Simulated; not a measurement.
**Angle-resolved view of monolayer NbSeS**

How far below the vacuum do the levels of monolayer NbSeS lie, and where along the normal do they sit?

Main program and level: unnamed code; DFT, LDA, plane-wave PAW, default files, scalar-relativistic.

Report form: the programs' logs are mostly left out.

## 1. The starting structure

Symmetry: P-3m1, No. 164, trigonal system. The conventional cell has a = 3.436 Å, b = 3.436 Å, c = 12.949 Å, α = 90.00°, β = 90.00°, γ = 120.00°. Nearest to Nb lie 3 S at 2.49 Å and 3 Se at 2.63 Å. Nearest to Se lie 3 Nb at 2.63 Å. Nearest to S lie 3 Nb at 2.49 Å. Farther neighbours and most contacts between anions are not listed.

## 2. The crystal that the slab is cut from

The crystal itself, as given and without relaxation, is the reference for what the surface changes.

Contents of input.yaml:

```yaml
crystal:
  lattice:
    - [3.4361570108, 0.0, 0.0]
    - [-1.7180785054, 2.9757992628, 0.0]
    - [0.0, 0.0, 12.94862171]
  atoms:
    - { symbol: Nb, position: [0.0, 0.0, 0.73809253] }
    - { symbol: Nb, position: [0.0, 0.0, 0.26190747] }
    - { symbol: Se, position: [0.6666666667, 0.3333333333, 0.12907802] }
    - { symbol: Se, position: [0.3333333333, 0.6666666667, 0.87092198] }
    - { symbol: S, position: [0.3333333333, 0.6666666667, 0.62156845] }
    - { symbol: S, position: [0.6666666667, 0.3333333333, 0.37843155] }
kpoints:
  mp_grid: { grid: [12, 12, 4] }
scf:
  occupations: { method: fermi_dirac, width: 0.05 }
  n_extra_bands: 12
hamiltonian:
  xc: lda
  pseudopotentials: { kind: paw }
output:
  forces: true
  stress: true
  efg: { contact_densities: true }
  dos:
    projected: true
    de: 0.05
    e_range: [-30, 12]
    nscf_kmesh: { grid: [18, 18, 6] }
```

Started as:

```bash
> dft run input.yaml --threads 2 --pin off --max-ram 4096MiB --backend cpu --events-out ev --progress --plain --runs-dir out
```

The job ended after 20 s (2 threads of Intel Xeon 6975P-C (Granite Rapids), shared host; peak memory 0.86 GiB; 39 s of CPU time).

This step gave:

| Quantity | Value |
| --- | --- |
| free energy | -21396.6019 eV |
| energy at zero smearing | -21396.5775 eV |
| smearing term TS | 0.04887 eV |
| Fermi energy | 8.791 eV |
| symmetry operations | 12 |
| pressure | -7.016 GPa |
| zero of energy | Fermi level |
| share of occupied states in no projected shell | 0.0097 of the occupied states in the window |
| DOS at the Fermi level | 6.219 states/eV/cell |

This run's widths, added to any smearing of the DOS itself: Gaussian 0.15 eV, Lorentzian 0.05 eV. Table of intensity by binding energy, zero at the Fermi level; values in % of the maximum within 13 eV:

```
binding energy (eV)  40.8 eV  1486.7 eV  8047.8 eV  9251.7 eV
                 -1    0.345      0.191     0.0574     0.0519
                  0     55.3       20.9       3.94       3.42
                  1     39.8       34.9       13.0       11.8
                  2     17.6       13.8       4.68       4.22
                  3     24.4       16.9       5.78       5.29
                  4     31.0       22.9       8.11       7.40
                  5     14.4       10.9       4.19       3.89
                  6    0.269      0.198     0.0793     0.0740
                  7    0.124      0.101     0.0498     0.0475
                  8   0.0830     0.0816     0.0509     0.0495
                  9   0.0738     0.0929     0.0715     0.0705
                 10   0.0977      0.158      0.140      0.139
                 11    0.296      0.551      0.512      0.510
                 12     50.9       99.6       94.5       94.1
                 13     3.93       14.0       16.3       16.5
                 14    0.116      0.297      0.317      0.319
                 15   0.0469     0.0965     0.0956     0.0956
```

Maxima picked by a test of local sharpness, so broad peaks and shoulders can be missing; peaks within 0.45 eV of a curve's cut are left out. Valence peaks, by row:

```
photon energy (eV)  binding energy (eV)  height (% of the maximum within 13 eV)  main shell  its share (%)
              40.8                 11.9                                   58.31       Nb 4d           52.6
              40.8                 4.55                                   51.04       Nb 4d          77.35
              40.8                 4.25                                   47.08       Nb 4d          76.45
              40.8                  3.4                                   68.72       Nb 4d          72.14
              40.8                  2.6                                   70.67       Nb 4d          77.14
              40.8                  2.3                                   59.39       Nb 4d          80.54
              40.8                  1.3                                   56.78       Nb 4d          73.96
              40.8                  0.1                                     100       Nb 4d          95.44
              1487                12.05                                   99.66       Se 4s          48.06
              1487                 11.9                                     100        S 3s          53.91
              1487                 4.55                                   31.37       Nb 4d          39.34
              1487                 4.25                                   32.97       Se 4p          47.33
              1487                  3.4                                   51.08       Se 4p          37.23
              1487                  2.6                                   43.36       Nb 4d          39.31
              1487                 1.25                                   44.96       Se 4p          58.54
              1487                  0.1                                   37.62       Nb 4d           79.3
              8048                 12.1                                     100       Se 4s          69.74
              8048                 4.55                                   9.583       Se 4p          49.49
              8048                 4.25                                   11.41       Se 4p           64.7
              8048                  3.4                                   19.67       Se 4p          45.73
              8048                  2.6                                   11.97       Se 4p          60.62
              8048                  1.2                                   16.13       Se 4p          77.89
              8048                 0.15                                   7.123       Nb 4d          50.73
              9252                 12.1                                     100       Se 4s          71.09
              9252                 4.55                                   8.738       Se 4p          49.41
              9252                 4.25                                    10.4       Se 4p           64.6
              9252                  3.4                                   18.29       Se 4p          44.76
              9252                  2.6                                    10.7       Se 4p          61.78
              9252                  1.2                                   14.62       Se 4p          78.26
              9252                 0.15                                   6.197       Nb 4d          47.26
```

Recipe: projected DOS times atomic cross section and asymmetry factor (unpolarised light, 60° from the beam), occupied states only, Fermi edge at 20 K, a Lorentzian width of 0.05 eV growing by 0 eV per eV of binding energy, and a resolution of 0.15 eV. Curves are cut 10 eV under the photon energy, above any shell that the free atom's threshold puts out of reach, or at the lower edge of the window: 15.1 eV at 40.8 eV, 15.1 eV at 1486.7 eV, 15.1 eV at 8047.8 eV and 15.1 eV at 9251.7 eV. Matrix elements of the solid and inelastic losses aren't modelled, nor non-dipole terms, which matter above 3 keV.

Share of each shell in the spectrum's area (%), by photon energy:

```
shell  40.8 eV  1486.7 eV  8047.8 eV  9251.7 eV
Nb 5s      0.3        1.1        3.0        3.2
Nb 4d     71.9       24.9        5.4        4.5
Se 4s      2.3       19.1       46.0       48.5
Se 4p     10.2       27.9       23.0       21.7
 S 3s      6.3       16.7       20.0       19.8
 S 3p      9.0       10.2        2.5        2.2
```

Cross sections used, in Mb an electron:

```
shell  40.8 eV  1486.7 eV  8047.8 eV  9251.7 eV
Nb 5s    0.027     2.0e-4     7.0e-6     5.1e-6
Nb 4d      1.1     6.5e-4     1.8e-6     1.1e-6
Se 4s    0.075     0.0011     3.3e-5     2.4e-5
Se 4p     0.14     6.9e-4     7.5e-6     4.9e-6
 S 3s     0.21     9.8e-4     1.5e-5     1.0e-5
 S 3p     0.14     2.5e-4     8.4e-7     5.0e-7
```

At the Fermi level the DOS is 6.22 states/eV a cell, and on the broadened curves Nb 4d holds 71 % of the total there.

## 3. Relaxing the atoms

System of this step: NbSeS. The cell holds 3 atoms: 1 S, 1 Nb and 1 Se. Its edges and angles: a = 3.436 Å, b = 3.436 Å, c = 18.229 Å, α = 90.0°, β = 90.0°, γ = 120.0°. It derives from NbSeS. How the cell was made: sheets cut from a layered crystal; 1 sheet. Regions: L1, 1 atom (1 S); L2, 1 atom (1 Nb); L3, 1 atom (1 Se). Vacuum lies along c.

Levels and vacuum steps follow bond lengths, so the atoms are relaxed first. A dipole correction cancels the field between unlike faces. A dispersion term is on. Its parameters are those fitted for PBE, a rough choice beside LDA, which binds strongly by itself.

Contents of input.yaml:

```yaml
crystal:
  lattice:
    - [3.436157011, 0.0, 0.0]
    - [-1.718078505, 2.975799263, 0.0]
    - [0.0, 0.0, 18.228784532]
  atoms:
    - { symbol: S, position: [0.666666667, 0.333333333, 0.588562804] }
    - { symbol: Nb, position: [0.0, 0.0, 0.505791172], spin: -0.6 }
    - { symbol: Se, position: [0.666666667, 0.333333333, 0.411437196] }
magnetization:
  spin_polarized: true
kpoints:
  mp_grid: { grid: [12, 12, 1] }
scf:
  occupations: { method: fermi_dirac, width: 0.05 }
  n_extra_bands: 8
hamiltonian:
  xc: lda
  pseudopotentials: { kind: paw }
  dispersion: d3bj
output:
  forces: true
  write_potential: true
  volumetric_format: []
efield:
  axis: 3
  dipole_correction: true
relax:
  f_tol: 0.03
  max_steps: 45
```

Run time: 20 s. Hardware: 2 threads; peak memory 0.57 GiB.

Relaxation path:

```
step  energy less that of the first step (eV)  largest force component (eV/Å)
   1                                   0.0000                          0.8458
   2                                   0.0490                          1.5457
   3                                  -0.0397                          0.1597
   4                                  -0.0404                          0.0621
   5                                  -0.0405                          0.0014
```

Relaxation step 2 was tried and not accepted.

The run keeps the 6 symmetry operations that it works with, so distortions that break them were not tested.

The atoms that moved most (Å):

```
atom     dx     dy      dz  length
  S1  0.000  0.000  -0.056   0.056
 Se3  0.000  0.000   0.047   0.047
 Nb2  0.000  0.000   0.009   0.009
```

The relaxed structure:

```xyz
3
Lattice="3.4362 0.0000 0.0000 -1.7181 2.9758 0.0000 0.0000 0.0000 18.2288" Properties=species:S:1:pos:R:3
S     1.7181    0.9919   10.6732
Nb    0.0000    0.0000    9.2290
Se    1.7181    0.9919    7.5466
```

Numbers from this step:

```
free energy               : -10699.1376 eV
energy at zero smearing   : -10699.1243 eV
smearing term TS          : 0.02650 eV
Fermi energy              : -0.7883 eV
symmetry operations       : 6
work function, upper face : 6.098 eV
work function, lower face : 6.008 eV
```

The relaxation ends 14 meV an atom lower, with a largest force component of 0.0014 eV/Å. No moment survives the cycle: this start ends non-magnetic.

## 4. Layer-resolved bands, DOS and potential

The main run: bands along the zone's path, the projected DOS and the planar potential.

Contents of input.yaml:

```yaml
crystal:
  lattice:
    - [3.436157011, -3.0e-10, 0.0]
    - [-1.7180785053, 2.9757992631, 0.0]
    - [0.0, 0.0, 18.228784532]
  atoms:
    - { symbol: S, position: [0.6666666667, 0.3333333333, 0.5855114646] }
    - { symbol: Nb, position: [0.0, 0.0, 0.5062848359], spin: -0.6 }
    - { symbol: Se, position: [0.6666666667, 0.3333333333, 0.4139948715] }
magnetization:
  spin_polarized: true
kpoints:
  mp_grid: { grid: [12, 12, 1] }
scf:
  occupations: { method: fermi_dirac, width: 0.05 }
  n_extra_bands: 8
hamiltonian:
  xc: lda
  pseudopotentials: { kind: paw }
output:
  forces: true
  write_potential: true
  volumetric_format: []
  efg: { contact_densities: true }
  dos:
    projected: true
    de: 0.05
    e_range: [-30, 12]
    method: { smearing: { sigma: 0.15, scheme: gaussian } }
  eigenstates:
    kpoints:
      - [0.33333333, 0.33333333, 0.0]
      - [0.31666667, 0.31666667, 0.0]
      - [0.3, 0.3, 0.0]
      - [0.28333333, 0.28333333, 0.0]
      - [0.26666667, 0.26666667, 0.0]
      - [0.25, 0.25, 0.0]
      # [... 40 more points ...]
      - [0.36666667, 0.26666667, 0.0]
      - [0.35, 0.3, 0.0]
    e_range: [-8.0, 4.0]
    unfold:
      supercell_matrix: [[1, 0, 0], [0, 1, 0], [0, 0, 1]]
      layers:
        axis: 3
        edges: [0.192004, 0.435026, 0.458614, 0.541386, 0.564974, 0.807996]
efield:
  axis: 3
  dipole_correction: true
```

Run time: 16 s. Hardware: 2 threads; peak memory 0.63 GiB.

Numbers from this step:

```
free energy                                    : -10698.1971 eV
energy at zero smearing                        : -10698.1839 eV
share of occupied states in no projected shell : 0.0101 of the occupied states in the window
DOS at the Fermi level                         : 3.120 states/eV/cell
```

A(k,E), total, spin up over k along the path and E. Zero: Fermi level.

Ten even steps from '_' (0.02 eV⁻¹) to '@' (3.72 eV⁻¹), each cell a mean:
```
____..==++++++**##%%@@@@%%@@@@%%%%**++++++++++++++--..______
____::----========--::......::----====----------------::____
----..________________________________________________::----
..____________________......______________________________..
________________..::------------..__________________________
----::______..::--::__________..--::..____________....::----
__..::--------::..________________::----------------::..____
______....------------::..::------::..::::::::::..__________
..::------::......::++%%@@%%**==--==++**####******==--::....
--::......::----======--::--==--------::........::==::::::--
......::--::..::====::......::====::....__________..--::....
--==++**==--==**++==++**####++==++**====--::::::::::--++==--
==++++--::::==::::----......----::::==--::::------::::--====
++==----++**==----..__________..::--==++**++========----==++
====--==--::::::..________________..::..::--======--::::--==
==++**====----------....__....::--------::........::==**++==
....______________..::------::..______..::----------::......
____________________________________________________________
____________________________________________________________
____________________________________________________________
____________________________________________________________
____________________________________________________________
```
Columns: k along the path (Å⁻¹) from 0 to 2.88; rows upwards: E (eV) from -7.7 to 3.07.

A(k,E), total, spin dn over k along the path and E. Zero: Fermi level.

Ten even steps from '_' (0.02 eV⁻¹) to '@' (3.72 eV⁻¹), each cell a mean:
```
____..==++++++**##%%@@@@%%@@@@%%%%**++++++++++++++--..______
____::----========--::......::----====----------------::____
----..________________________________________________::----
..____________________......______________________________..
________________..::------------..__________________________
----::______..::--::__________..--::..____________....::----
__..::--------::..________________::----------------::..____
______....------------::..::------::..::::::::::..__________
..::------::......::++%%@@%%**==--==++**####******==--::....
--::......::----======--::--==--------::........::==::::::--
......::--::..::====::......::====::....__________..--::....
--==++**==--==**++==++**####++==++**====--::::::::::--++==--
==++++--::::==::::----......----::::==--::::------::::--====
++==----++**==----..__________..::--==++**++========----==++
====--==--::::::..________________..::..::--======--::::--==
==++**====----------....__....::--------::........::==**++==
....______________..::------::..______..::----------::......
____________________________________________________________
____________________________________________________________
____________________________________________________________
____________________________________________________________
____________________________________________________________
```
Columns: k along the path (Å⁻¹) from 0 to 2.88; rows upwards: E (eV) from -7.7 to 3.07.

A(k,E), top over k along the path and E. Zero: Fermi level.

Values in eV⁻¹, 12 rows by 16 columns, each cell a mean:
```
0.05 0.16 0.38 0.65 0.95 0.95 0.88 0.91 0.95 0.68 0.44 0.28 0.18 0.16 0.09 0.04
0.15 0.09 0.05 0.09 0.10 0.12 0.14 0.13 0.10 0.08 0.06 0.04 0.03 0.03 0.09 0.15
0.10 0.05 0.05 0.08 0.33 0.54 0.52 0.53 0.47 0.13 0.05 0.04 0.05 0.05 0.06 0.10
0.12 0.23 0.36 0.53 0.38 0.13 0.09 0.11 0.20 0.48 0.45 0.42 0.44 0.35 0.23 0.12
0.32 0.49 0.50 0.39 0.37 0.53 0.75 0.63 0.48 0.48 0.62 0.75 0.78 0.63 0.44 0.31
0.49 0.27 0.39 0.37 0.44 0.48 0.32 0.41 0.48 0.32 0.22 0.19 0.19 0.37 0.42 0.49
0.95 1.21 0.92 1.02 1.02 1.13 1.09 1.12 1.02 1.03 0.93 0.83 0.80 0.85 1.09 0.97
1.11 0.72 1.01 0.87 0.60 0.17 0.09 0.11 0.40 0.74 0.96 1.07 1.03 0.87 0.69 1.08
0.98 1.09 0.76 0.60 0.54 0.48 0.40 0.44 0.51 0.56 0.64 0.56 0.46 0.76 1.12 0.99
0.10 0.09 0.07 0.05 0.05 0.10 0.18 0.14 0.07 0.05 0.08 0.25 0.44 0.29 0.12 0.10
0.03 0.03 0.02 0.02 0.02 0.02 0.02 0.02 0.02 0.02 0.02 0.03 0.03 0.03 0.03 0.03
0.01 0.01 0.01 0.01 0.01 0.01 0.01 0.01 0.01 0.01 0.01 0.01 0.01 0.01 0.01 0.01
```
Columns: k along the path (Å⁻¹) from 0 to 2.88; rows upwards: E (eV) from -7.7 to 3.07.

A(k,E), middle over k along the path and E. Zero: Fermi level.

Ten even steps from '_' (0.01 eV⁻¹) to '@' (3.15 eV⁻¹), each cell a mean:
```
____..**%%####%%%%%%%%%%##%%%%%%%%##**####%%@@@@@@**::..____
__..==++++++++++==--::........::--====++++++++++++****--..__
++++--______..______________________________________..==++++
::..__________________......____________________________..::
....____________..::----::------..______________________....
**++--..____..::--..__________..----..__________....::==****
....--++++++==::__________________::================--::....
______....::::..........................::::......__________
..............__..::==**##**==--::::--======------::........
::....____..::--------::..::--------::....______..::......::
______..::......----::........----....______________....____
__..::::::::::======++##%%##**======--::::............::....
------::....::..::----::....----::..::......::::::......----
--::::::--==------..__________..::------==------------------
......::::..::::..________________..........................
::::--::::::::------::........::--------..________..::--::::
__________________..::------::..________..::::::::....______
____________________________________________________________
____________________________________________________________
____________________________________________________________
____________________________________________________________
____________________________________________________________
```
Columns: k along the path (Å⁻¹) from 0 to 2.88; rows upwards: E (eV) from -7.7 to 3.07.

[end of part 1 of 3]

[Logs are printed without paths, hosts, clocks, repeated set-up lines and the standing remarks that a program may print on its own settings, such as how far it seeks lower states.]

[Hosts, paths, dates, database ids (printed as entryN), source tags and the programs' standing remarks are cut or masked in the printed files.]

[Maps of the electrostatic potential energy from the program leave out the sawtooth potential of an applied field or a dipole correction, so their vacuum need not be flat; work functions include it.]
